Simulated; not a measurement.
# Angle-resolved view of trilayer T-SnS2, part 2 of 3

How far below the vacuum do the levels of trilayer T-SnS2 lie, and where along the normal do they sit?

DFT, PBEsol, plane-wave PAW, default files, scalar-relativistic (the session's first sound run).

So far, ionisation potential, upper face (eV): step 2 (relaxation) 6.55.

### 3. Layer-resolved bands, DOS and potential (continued)

A(k,E), total over k along the path and E. Zero: valence-band maximum.

Ten even steps from '0' (0.0 eV⁻¹) to '9' (14.8 eV⁻¹), each cell a mean:
```
001100123234443111210000021000
000000000310000221112333200000
000000000012122000000000000000
000000000001210000000000000000
111122333321112221100000000111
011110000001110001111000012210
000000000000000000012222220000
000000000000000000000000000000
000000000000000000000000000000
100112221223443332221000000001
222221124657984222334444432222
121112442244235531111111123211
111122211431112244311111000011
000121013200000112233333221000
012201232000000011011123322210
432232310000000001100000013134
433122000000000000111000001344
112210000000100000001121122211
000000001111111110000011110000
000000222111011112200000000000
000013100000000000021000000000
001320000000000000001321100000
```
Columns: k along the path (Å⁻¹) from 0 to 2.72; rows upwards: E (eV) from -7.04 to 5.12.

A(k,E), top over k along the path and E. Zero: valence-band maximum.

Values in eV⁻¹, 12 rows by 16 columns, each cell a mean:
```
0.07 0.21 0.16 0.24 0.87 0.92 0.98 0.84 0.70 0.61 0.57 0.55 0.52 0.52 0.12 0.05
0.02 0.02 0.02 0.03 0.04 0.39 0.59 0.58 0.15 0.03 0.03 0.04 0.05 0.02 0.01 0.02
0.43 0.48 0.60 0.57 0.59 0.61 0.45 0.55 0.57 0.51 0.15 0.02 0.02 0.03 0.34 0.41
0.16 0.13 0.03 0.02 0.02 0.03 0.17 0.07 0.02 0.12 0.49 0.62 0.60 0.58 0.24 0.16
0.02 0.02 0.02 0.03 0.05 0.05 0.06 0.05 0.05 0.04 0.03 0.04 0.05 0.03 0.02 0.02
0.53 0.61 0.57 0.58 0.98 1.35 2.13 1.66 0.96 0.86 0.87 0.92 0.89 0.72 0.55 0.54
0.58 0.48 0.72 1.02 0.77 1.25 0.57 0.99 1.42 0.92 0.41 0.33 0.30 0.43 0.57 0.58
0.05 0.42 0.46 0.49 0.96 0.18 0.08 0.12 0.46 0.58 0.91 0.99 1.12 0.84 0.45 0.05
1.16 0.76 0.76 0.87 0.09 0.01 0.01 0.01 0.05 0.41 0.29 0.11 0.09 0.34 0.69 1.15
0.59 0.58 0.41 0.03 0.06 0.19 0.20 0.19 0.14 0.05 0.33 0.54 0.48 0.52 0.61 0.61
0.02 0.02 0.04 0.48 0.57 0.44 0.44 0.44 0.52 0.59 0.18 0.04 0.10 0.07 0.02 0.02
0.05 0.47 0.63 0.14 0.02 0.01 0.02 0.02 0.02 0.04 0.48 0.61 0.34 0.23 0.09 0.04
```
Columns: k along the path (Å⁻¹) from 0 to 2.72; rows upwards: E (eV) from -7.04 to 5.12.

A(k,E), middle over k along the path and E. Zero: valence-band maximum.

Ten even steps from '_' (0.01 eV⁻¹) to '@' (4.86 eV⁻¹), each cell a mean:
```
____....____..::--..::==--==--....::....__________::..______
__________________--..________::::......::::::--::__________
____________________..::....::______________________________
______________________..--..________________________________
..........::::::::::::______::::::....________________......
____......____________......______........________..::..____
..____________________________________....::::::::..______..
____________________________________________________________
____________________________________________________________
..........::::::::::--------------::::::....______________..
......::..____..::==++##@@##==::::::::::----------::::::....
__....____::------::----..--++==..____............::--....__
........::::::....----..__..::::++--::..........______......
______......__..--::__________::..::--::--::::....::..______
__....::....::::::______________....__....::------..::::..__
------::::..--::__________________....____________..::..::--
--::::....--..______________________......__________..------
::::::::..____________......__________..................::::
________________....__________....________............______
____________..::..................::..______________________
________..::..______________________..::..__________________
______::::______________________________..--......__________
```
Columns: k along the path (Å⁻¹) from 0 to 2.72; rows upwards: E (eV) from -7.04 to 5.12.

Peaks of A(k,E) at the labelled points: for each region the eleven nearest the zero at most, each over 6 % of that point's highest, and the highest may be left out; weight and spread sum the levels within three half widths or 0.3 eV, so near peaks share levels. Peaks of the spectral function, the first 40 of 97 rows:

| point | weight on | E (eV) | A (1/eV) | weight near the peak | rms spread of levels (eV) |
| --- | --- | --- | --- | --- | --- |
| K | total | -4.05 | 13.84 | 3 | 0.095 |
| K | total | -3.85 | 9.38 | 6 | 0.171 |
| K | total | -3.73 | 14.9 | 4 | 0.092 |
| K | total | -3.59 | 8.59 | 5 | 0.164 |
| K | total | -3.37 | 7.106 | 2 | 0.11 |
| K | total | -1.59 | 12.71 | 2 | 0 |
| K | total | -0.99 | 12.46 | 2 | 0 |
| K | total | -0.43 | 12.86 | 2 | 0 |
| K | total | 1.81 | 6.275 | 1 | 0 |
| K | total | 2.37 | 6.483 | 1 | 0 |
| K | total | 2.93 | 6.448 | 1 | 0 |
| K | top | -4.37 | 1.586 | 0.23 | 0 |
| K | top | -4.05 | 4.058 | 0.729 | 0.074 |
| K | top | -3.73 | 3.208 | 0.832 | 0.088 |
| K | top | -3.59 | 2.216 | 0.994 | 0.146 |
| K | top | -3.37 | 1.208 | 0.439 | 0.107 |
| K | top | -1.59 | 2.177 | 0.341 | 0 |
| K | top | -0.99 | 3.544 | 0.573 | 0 |
| K | top | -0.43 | 1.944 | 0.3 | 0 |
| K | top | 1.81 | 0.906 | 0.143 | 0 |
| K | top | 2.37 | 1.962 | 0.305 | 0 |
| K | top | 2.93 | 1.148 | 0.177 | 0 |
| K | middle | -4.37 | 6.455 | 1.006 | 0 |
| K | middle | -3.85 | 4.117 | 1.335 | 0.074 |
| K | middle | -3.73 | 5.538 | 1.298 | 0.06 |
| K | middle | -3.37 | 2.845 | 0.427 | 0.021 |
| K | middle | -1.59 | 4.77 | 0.755 | 0 |
| K | middle | -0.97 | 0.526 | 0.073 | 0 |
| K | middle | -0.43 | 5.163 | 0.809 | 0 |
| K | middle | 1.81 | 2.647 | 0.426 | 0 |
| K | middle | 2.93 | 2.744 | 0.429 | 0 |
| Γ | total | -4.73 | 6.314 | 1 | 0 |
| Γ | total | -1.95 | 6.279 | 1 | 0 |
| Γ | total | -1.11 | 7.829 | 5 | 0.108 |
| Γ | total | -0.89 | 18.91 | 7 | 0.115 |
| Γ | total | -0.81 | 21.95 | 6 | 0.059 |
| Γ | total | -0.51 | 16.5 | 9 | 0.179 |
| Γ | total | -0.37 | 20.93 | 7 | 0.096 |
| Γ | total | 1.91 | 6.503 | 1 | 0 |
| Γ | total | 2.45 | 6.534 | 1 | 0 |

The DOS has structure finer than the step of the table below, so its rows give means over 2 eV, whole bins alone (the curve runs from -22.9 to 4.88 eV). Peaks (eV: height): total -20.9: 113, -11.3: 13.8; S 3p -2.7: 5.83, -1.3: 7.80, -0.4: 12.0, 2.4: 2.96; S 3s -11.3: 11.9; Sn 5p -12.0: 1.46, -4.4: 1.51, -2.7: 1.70, 3.9: 0.550; Sn 5s -7.0: 2.60, -6.5: 1.40, 2.0: 1.55, 2.4: 1.85.

The DOS by E, zero at the valence-band maximum; means over each step; values in states/eV/cell:

| E (eV) | total | S 3p | S 3s | Sn 5p | Sn 5s | Sn 4d |
| --- | --- | --- | --- | --- | --- | --- |
| -20 | 10.4 | 0.0262 | 0.0142 | 0.00358 | 4.5e-4 | 10.4 |
| -18 | 0 | 0 | 0 | 0 | 0 | 0 |
| -16 | 0 | 0 | 0 | 0 | 0 | 0 |
| -14 | 0.934 | 0.0475 | 0.533 | 0.118 | 0.233 | 8.2e-4 |
| -12 | 5.06 | 0.0949 | 3.88 | 0.826 | 0.211 | 0.0375 |
| -10 | 0.00729 | 7.5e-5 | 0.00636 | 6.5e-4 | 9.2e-5 | 0 |
| -8 | 0.839 | 0.323 | 0.0600 | 0.00149 | 0.447 | 0.00122 |
| -6 | 2.16 | 0.852 | 0.421 | 0.0355 | 0.832 | 0.00235 |
| -4 | 4.20 | 2.79 | 0.216 | 1.08 | 0.0528 | 0.00722 |
| -2 | 6.27 | 5.09 | 0.164 | 0.870 | 0.0485 | 0.0150 |
| 0 | 4.53 | 4.31 | 0.0395 | 0.0865 | 0.0157 | 0.0209 |
| 2 | 2.96 | 1.62 | 0.0434 | 0.0991 | 1.03 | 0.00156 |

Sums over each group's atoms; a table of it gives point samples, which can step over narrow peaks. DOS of the group against E, zero at the valence-band maximum; 7 of 15 lines; values in states/eV:

| E (eV) | other layers: S 3p | other layers: S 3s | layer 1: S 3p | layer 3: S 3p | layer 2: Sn 5p | other layers: Sn 5p | middle: Sn 5p |
| --- | --- | --- | --- | --- | --- | --- | --- |
| -22 | 0 | 0 | 0 | 0 | 0 | 0 | 0 |
| -21 | 0.149 | 0.123 | 0.0365 | 0.0370 | 0.00907 | 0.00907 | 0.00924 |
| -20 | 0 | 0 | 0 | 0 | 0 | 0 | 0 |
| -19 | 0 | 0 | 0 | 0 | 0 | 0 | 0 |
| -18 | 0 | 0 | 0 | 0 | 0 | 0 | 0 |
| -17 | 0 | 0 | 0 | 0 | 0 | 0 | 0 |
| -16 | 0 | 0 | 0 | 0 | 0 | 0 | 0 |
| -15 | 0 | 0 | 0 | 0 | 0 | 0 | 0 |
| -14 | 0.0182 | 0.271 | 0.00415 | 0.00350 | 0.00878 | 0.00878 | 0.0155 |
| -13 | 0.0749 | 0.868 | 0.0174 | 0.0191 | 0.136 | 0.136 | 0.145 |
| -12 | 0.0693 | 2.70 | 0.0159 | 0.0187 | 0.448 | 0.448 | 0.431 |
| -11 | 0.00771 | 0.561 | 0.00117 | 0.00229 | 0.0318 | 0.0318 | 0.0249 |
| -10 | 0 | 0 | 0 | 0 | 0 | 0 | 0 |
| -9 | 0 | 0 | 0 | 0 | 0 | 0 | 0 |
| -8 | 0 | 0 | 0 | 0 | 0 | 0 | 0 |
| -7 | 1.13 | 0.292 | 0.280 | 0.300 | 0.00475 | 0.00475 | 0.00547 |
| -6 | 0.703 | 0.414 | 0.135 | 0.174 | 0.00351 | 0.00351 | 0.00298 |
| -5 | 0.708 | 0.180 | 0.116 | 0.129 | 0.0966 | 0.0966 | 0.194 |
| -4 | 1.66 | 0.119 | 0.395 | 0.446 | 0.361 | 0.361 | 0.336 |
| -3 | 3.09 | 0.138 | 0.638 | 0.760 | 0.411 | 0.411 | 0.455 |
| -2 | 2.91 | 0.132 | 0.787 | 0.569 | 0.260 | 0.260 | 0.278 |
| -1 | 4.82 | 0.0709 | 1.50 | 1.41 | 0.0911 | 0.0911 | 0.151 |
| 0 | 1.41 | 0.0191 | 0.203 | 0.293 | 0.00774 | 0.00774 | 0.00376 |
| 1 | 0.0140 | 7.4e-4 | 0.00465 | 0.00415 | 6.6e-5 | 6.6e-5 | 3.9e-4 |
| 2 | 1.53 | 0.0292 | 0.351 | 0.332 | 0.0419 | 0.0419 | 0.0487 |
| 3 | 0.557 | 0.0224 | 0.106 | 0.118 | 0.0149 | 0.0149 | 0.0208 |
| 4 | 0.0383 | 0.0798 | 0.00885 | 0.00943 | 0.124 | 0.124 | 0.113 |

Simulated valence spectra by photon energy, shown to 13 eV, since a deeper line would dwarf them at some energies; the 100 % can be that line's tail at the edge; this run's widths, added to any smearing of the DOS itself: Gaussian 0.35 eV, Lorentzian 0.05 eV. Table of intensity by binding energy, zero at the valence-band maximum; values in % of the maximum within 13 eV:

| binding energy (eV) | 21.2 eV | 60 eV | 400 eV | 1486.7 eV | 8047.8 eV |
| --- | --- | --- | --- | --- | --- |
| -1.0 | 0.458 | 0.538 | 0.460 | 0.222 | 0.0932 |
| -0.5 | 1.19 | 1.22 | 1.14 | 0.515 | 0.187 |
| 0.0 | 23.6 | 21.8 | 22.1 | 9.39 | 2.77 |
| 0.5 | 98.1 | 97.0 | 91.5 | 38.7 | 11.6 |
| 1.0 | 79.6 | 80.3 | 73.9 | 32.0 | 11.5 |
| 1.5 | 53.7 | 51.5 | 49.6 | 22.6 | 9.78 |
| 2.0 | 46.9 | 42.9 | 43.1 | 21.4 | 11.7 |
| 2.5 | 56.3 | 49.7 | 50.8 | 26.6 | 16.5 |
| 3.0 | 49.2 | 41.9 | 44.5 | 23.9 | 15.6 |
| 3.5 | 37.2 | 32.4 | 34.2 | 19.4 | 13.7 |
| 4.0 | 31.1 | 26.8 | 28.2 | 16.5 | 12.0 |
| 4.5 | 32.3 | 27.0 | 29.2 | 17.6 | 13.5 |
| 5.0 | 12.4 | 11.8 | 14.1 | 9.82 | 9.77 |
| 5.5 | 6.95 | 11.5 | 13.8 | 11.3 | 14.7 |
| 6.0 | 9.52 | 14.7 | 19.2 | 16.3 | 23.4 |
| 6.5 | 8.75 | 13.4 | 17.3 | 15.3 | 24.7 |
| 7.0 | 15.3 | 21.8 | 27.9 | 24.9 | 43.1 |
| 7.5 | 3.77 | 5.12 | 6.65 | 6.02 | 10.9 |
| 8.0 | 0.222 | 0.593 | 0.484 | 0.415 | 0.542 |
| 8.5 | 0.118 | 0.499 | 0.338 | 0.290 | 0.303 |
| 9.0 | 0.0830 | 0.510 | 0.327 | 0.287 | 0.268 |
| 9.5 | 0.0641 | 0.572 | 0.376 | 0.342 | 0.307 |
| 10.0 | 0.0520 | 0.719 | 0.524 | 0.494 | 0.450 |
| 10.5 | - | 1.21 | 1.08 | 1.05 | 1.00 |
| 11.0 | - | 22.1 | 25.0 | 24.8 | 24.6 |
| 11.5 | - | 73.8 | 88.8 | 89.2 | 89.6 |
| 12.0 | - | 36.9 | 50.4 | 51.9 | 54.9 |
| 12.5 | - | 18.5 | 26.0 | 27.1 | 31.0 |

Maxima picked by a test of local sharpness, so broad peaks and shoulders can be missing; peaks within 0.45 eV of a curve's cut are left out. Valence peaks, by row:

| photon energy (eV) | binding energy (eV) | height (% of the maximum within 13 eV) | main shell | its share (%) |
| --- | --- | --- | --- | --- |
| 21.2 | 7.045 | 15.78 | S 3p | 97.86 |
| 21.2 | 5.895 | 10.19 | S 3p | 98.11 |
| 21.2 | 4.295 | 35.85 | S 3p | 78.84 |
| 21.2 | 2.645 | 58.14 | S 3p | 86.08 |
| 21.2 | 1.895 | 47.67 | S 3p | 91.46 |
| 21.2 | 0.5455 | 100 | S 3p | 98.91 |
| 60 | 20.95 | 11218 | Sn 4d | 99.98 |
| 60 | 11.35 | 85.59 | S 3s | 72.34 |
| 60 | 7.045 | 22.41 | S 3p | 61.07 |
| 60 | 5.895 | 15.61 | S 3p | 54.41 |
| 60 | 4.295 | 30.19 | S 3p | 82.41 |
| 60 | 2.645 | 51.01 | S 3p | 88.18 |
| 60 | 0.5955 | 100 | S 3p | 89.04 |
| 400 | 20.95 | 3257 | Sn 4d | 99.9 |
| 400 | 11.4 | 100 | S 3s | 89.48 |
| 400 | 7.045 | 28.72 | S 3p | 48.22 |
| 400 | 5.895 | 20.32 | S 3p | 44.18 |
| 400 | 4.295 | 32.18 | S 3p | 78.77 |
| 400 | 2.645 | 52.36 | S 3p | 85.66 |
| 400 | 1.895 | 43.84 | S 3p | 89.14 |
| 400 | 0.5455 | 93.23 | S 3p | 95.1 |
| 1487 | 20.95 | 2832 | Sn 4d | 99.92 |
| 1487 | 11.4 | 100 | S 3s | 88.62 |
| 1487 | 7.045 | 25.59 | Sn 5s | 59.55 |
| 1487 | 5.895 | 17.08 | S 3s | 40.98 |
| 1487 | 4.295 | 19.11 | S 3p | 52.35 |
| 1487 | 2.645 | 27.64 | S 3p | 63.77 |
| 1487 | 0.5455 | 39.49 | S 3p | 88.29 |
| 8048 | 20.95 | 926.9 | Sn 4d | 99.8 |
| 8048 | 11.4 | 100 | S 3s | 88.05 |
| 8048 | 7.045 | 44.57 | Sn 5s | 86.64 |
| 8048 | 5.945 | 24.09 | Sn 5s | 67.45 |
| 8048 | 4.345 | 14.21 | Sn 5p | 62.17 |
| 8048 | 2.695 | 17.59 | Sn 5p | 53.79 |
| 8048 | 0.6955 | 12.36 | S 3p | 64.2 |

The planar mean, electrostatic potential oscillates, so the rows of the table below give means over windows of 2.74 Å about each position, cut where the curve ends. Its maxima inside the range that stand out by 2 % of the span (Å: eV): 9.3: -1.14, 12.0: 5.18, 14.8: -1.08, 17.7: 5.18, 20.3: -1.14. Its minima: 8.2: -5.22, 10.4: -5.26, 13.6: -5.27, 16.0: -5.27, 19.3: -5.26, 21.5: -5.22.

From the valence-band maximum. Table of planar mean, electrostatic potential by z; means over each step:

| z (Å) | planar mean, electrostatic potential (eV) |
| --- | --- |
| 1.37 | 6.49 |
| 4.11 | 6.48 |
| 6.85 | 2.00 |
| 9.59 | -3.83 |
| 12.33 | 0.389 |
| 15.07 | -3.89 |
| 17.81 | 0.424 |
| 20.55 | -3.88 |
| 23.29 | 3.97 |
| 26.03 | 6.49 |
| 28.77 | 6.49 |

The intensity has structure finer than the step of the table below, so its rows give means over 1 eV, whole bins alone (the curve runs from -22.9 to 1.38 eV). Peaks (eV: height): S K-beta -0.7: 99.8; S K-beta, E along x -0.6: 90.4; S K-beta, E along y -0.6: 90.4; S K-beta, E along z -0.7: 119; S L2,3 -11.3: 97.7.

Shapes are the site's partial DOS without matrix elements, which overweights lines from ligand s bands. The intensity by emission energy less the core level's binding energy, zero at the valence-band maximum; means over each step; values in % of the unpolarised maximum:

| emission energy less the core level's binding energy (eV) | S K-beta | S K-beta, E along x | S K-beta, E along y | S K-beta, E along z | S L2,3 |
| --- | --- | --- | --- | --- | --- |
| -22 | 0.236 | 0.227 | 0.227 | 0.255 | 0.0204 |
| -21 | 0.916 | 0.906 | 0.906 | 0.937 | 0.743 |
| -20 | 0.277 | 0.278 | 0.278 | 0.275 | 0.0234 |
| -19 | 0.171 | 0.168 | 0.168 | 0.179 | 0.0202 |
| -18 | 0.175 | 0.170 | 0.170 | 0.185 | 0.0260 |
| -17 | 0.198 | 0.191 | 0.191 | 0.213 | 0.0376 |
| -16 | 0.240 | 0.227 | 0.227 | 0.267 | 0.0618 |
| -15 | 0.332 | 0.294 | 0.294 | 0.410 | 0.137 |
| -14 | 0.860 | 0.588 | 0.588 | 1.40 | 5.38 |
| -13 | 1.58 | 1.23 | 1.23 | 2.27 | 14.7 |
| -12 | 1.56 | 1.30 | 1.30 | 2.08 | 41.3 |
| -11 | 1.12 | 1.03 | 1.03 | 1.30 | 35.0 |
| -10 | 0.892 | 0.916 | 0.916 | 0.844 | 0.367 |
| -9 | 1.34 | 1.46 | 1.46 | 1.10 | 0.134 |
| -8 | 3.66 | 4.50 | 4.50 | 1.99 | 0.139 |
| -7 | 13.5 | 17.1 | 17.1 | 6.13 | 3.38 |
| -6 | 13.5 | 12.0 | 12.0 | 16.4 | 5.27 |
| -5 | 20.6 | 20.6 | 20.6 | 20.6 | 3.25 |
| -4 | 37.1 | 39.9 | 39.9 | 31.6 | 2.30 |
| -3 | 54.2 | 55.2 | 55.2 | 52.1 | 2.34 |
| -2 | 62.7 | 61.9 | 61.9 | 64.2 | 1.81 |
| -1 | 89.4 | 80.7 | 80.7 | 107 | 1.12 |
| 0 | 49.6 | 42.7 | 42.7 | 63.6 | 0.350 |

Window up to 4.9 eV. Shell moments, by row:

| element | shell | occupied states an atom | centre of occupied part (eV) | rms width of occupied part (eV) | centre up to the window's top (eV) | rms width up to the window's top (eV) |
| --- | --- | --- | --- | --- | --- | --- |
| S | 3s | 1.785 | -10.77 | 3.011 | -10.04 | 4.376 |
| S | 3p | 4.518 | -2.458 | 2.346 | -1.812 | 2.794 |
| Sn | 5s | 1.227 | -7.887 | 3.071 | -4.177 | 5.479 |
| Sn | 5p | 2.018 | -5.971 | 4.331 | -3.213 | 5.905 |
| Sn | 4d | 9.997 | -20.86 | 1.17 | -20.85 | 1.197 |

Recipe: projected DOS times atomic cross section and asymmetry factor (unpolarised light, 45° from the beam), occupied states only, Fermi edge at 300 K, a Lorentzian width of 0.05 eV growing by 0 eV per eV of binding energy, and a resolution of 0.35 eV. Each atom is damped by exp[−depth/(λ cos θ)], θ = 0° from the normal, λ from the universal curve. Curves are cut 10 eV under the photon energy, above any shell that the free atom's threshold puts out of reach, or at the lower edge of the window: 10.3 eV at 21.2 eV, 22.9 eV at 60 eV, 22.9 eV at 400 eV, 22.9 eV at 1486.7 eV and 22.9 eV at 8047.8 eV. Matrix elements of the solid and inelastic losses aren't modelled, nor non-dipole terms, which matter above 3 keV.

Share of each shell in the spectrum's area (%), by photon energy:

| shell | 21.2 eV | 60 eV | 400 eV | 1486.7 eV | 8047.8 eV |
| --- | --- | --- | --- | --- | --- |
| S 3s | 0.0 | 1.4 | 6.1 | 7.2 | 17.0 |
| S 3p | 91.6 | 3.9 | 11.6 | 5.5 | 3.1 |
| Sn 5s | 0.1 | 0.1 | 0.8 | 1.6 | 9.3 |
| Sn 5p | 8.3 | 0.1 | 0.8 | 1.6 | 5.6 |
| Sn 4d | 0.0 | 94.4 | 80.7 | 84.1 | 65.0 |

Cross sections used, in Mb an electron:

| shell | 21.2 eV | 60 eV | 400 eV | 1486.7 eV | 8047.8 eV |
| --- | --- | --- | --- | --- | --- |
| S 3s | - | 0.19 | 0.013 | 9.8e-4 | 1.5e-5 |
| S 3p | 1.1 | 0.18 | 0.0092 | 2.5e-4 | 8.4e-7 |
| Sn 5s | 0.0091 | 0.050 | 0.0053 | 6.1e-4 | 2.4e-5 |
| Sn 5p | 0.64 | 0.028 | 0.0029 | 3.7e-4 | 7.9e-6 |
| Sn 4d | - | 4.0 | 0.054 | 0.0037 | 1.7e-5 |

Regions along c: top from 19.7 to 25.9 Å, middle from 12.6 to 17.0 Å.

States with weight above 0.08 nearest the zero at K of the zone, within the window kept, -7.3 to 5.2 eV (levels that the program groups as degenerate share a row):

| E (eV) | weight, total | weight, top | weight, middle |
| --- | --- | --- | --- |
| -3.84 | 1.00 | 0.12 | 0.52 |
| -3.72 | 2.00 | 0.44 | 0.78 |
| -3.58 | 1.00 | 0.28 | 0.00 |
| -3.36 | 1.00 | 0.16 | 0.42 |
| -1.59 | 2.00 | 0.34 | 0.76 |
| -0.98 | 2.00 | 0.57 | 0.07 |
| -0.42 | 2.00 | 0.30 | 0.81 |
| 1.81 | 1.00 | 0.14 | 0.43 |
| 2.37 | 1.00 | 0.30 | 0.01 |
| 2.94 | 1.00 | 0.18 | 0.43 |

States with weight above 0.08 nearest the zero at Γ of the zone, within the window kept, -7.3 to 5.2 eV (levels that the program groups as degenerate share a row):

| E (eV) | weight, total | weight, top | weight, middle |
| --- | --- | --- | --- |
| -1.96 | 1.00 | 0.17 | 0.32 |
| -1.11 | 1.00 | 0.28 | 0.07 |
| -0.90 | 2.00 | 0.11 | 1.29 |
| -0.82 | 2.00 | 0.44 | 0.10 |
| -0.75 | 2.00 | 0.44 | 0.58 |
| -0.50 | 2.00 | 0.39 | 1.04 |
| -0.38 | 2.00 | 0.60 | 0.05 |
| -0.32 | 2.00 | 0.32 | 0.76 |
| -0.21 | 1.00 | 0.17 | 0.36 |
| 1.92 | 1.00 | 0.21 | 0.34 |

States with weight above 0.08 nearest the zero at M of the zone, within the window kept, -7.3 to 5.2 eV (levels that the program groups as degenerate share a row):

| E (eV) | weight, total | weight, top | weight, middle |
| --- | --- | --- | --- |
| -1.99 | 1.00 | 0.21 | 0.34 |
| -1.23 | 1.00 | 0.14 | 0.38 |
| -0.83 | 1.00 | 0.14 | 0.50 |
| -0.83 | 1.00 | 0.29 | 0.05 |
| -0.80 | 1.00 | 0.20 | 0.34 |
| -0.57 | 1.00 | 0.27 | 0.01 |
| -0.37 | 1.00 | 0.14 | 0.43 |
| 1.30 | 1.00 | 0.32 | 0.04 |
| 1.34 | 1.00 | 0.18 | 0.41 |
| 1.58 | 1.00 | 0.17 | 0.48 |

The largest force component on a free atom is 0.077 eV/Å. The relaxation held a dispersion term that this run leaves out, so the two needn't agree; the term doesn't enter the levels.

Cost of the run (SCF, states at listed k-points, fields at the nuclei and DOS, PBEsol, SnS2, 9 atoms, k-mesh 12×12×1, cutoff 420 eV): 17 s of wall time on 4 threads of Arm Neoverse V2, shared host.

(Part 2 of 3 ends here.)

[Logs are printed without paths, hosts, clocks, repeated set-up lines and the standing remarks that a program may print on its own settings, such as how far it seeks lower states.]

[Hosts, paths, dates, database ids (printed as entryN), source tags and the programs' standing remarks are cut or masked in the printed files.]

[Maps of the electrostatic potential energy from the program leave out the sawtooth potential of an applied field or a dipole correction, so their vacuum need not be flat; work functions include it.]
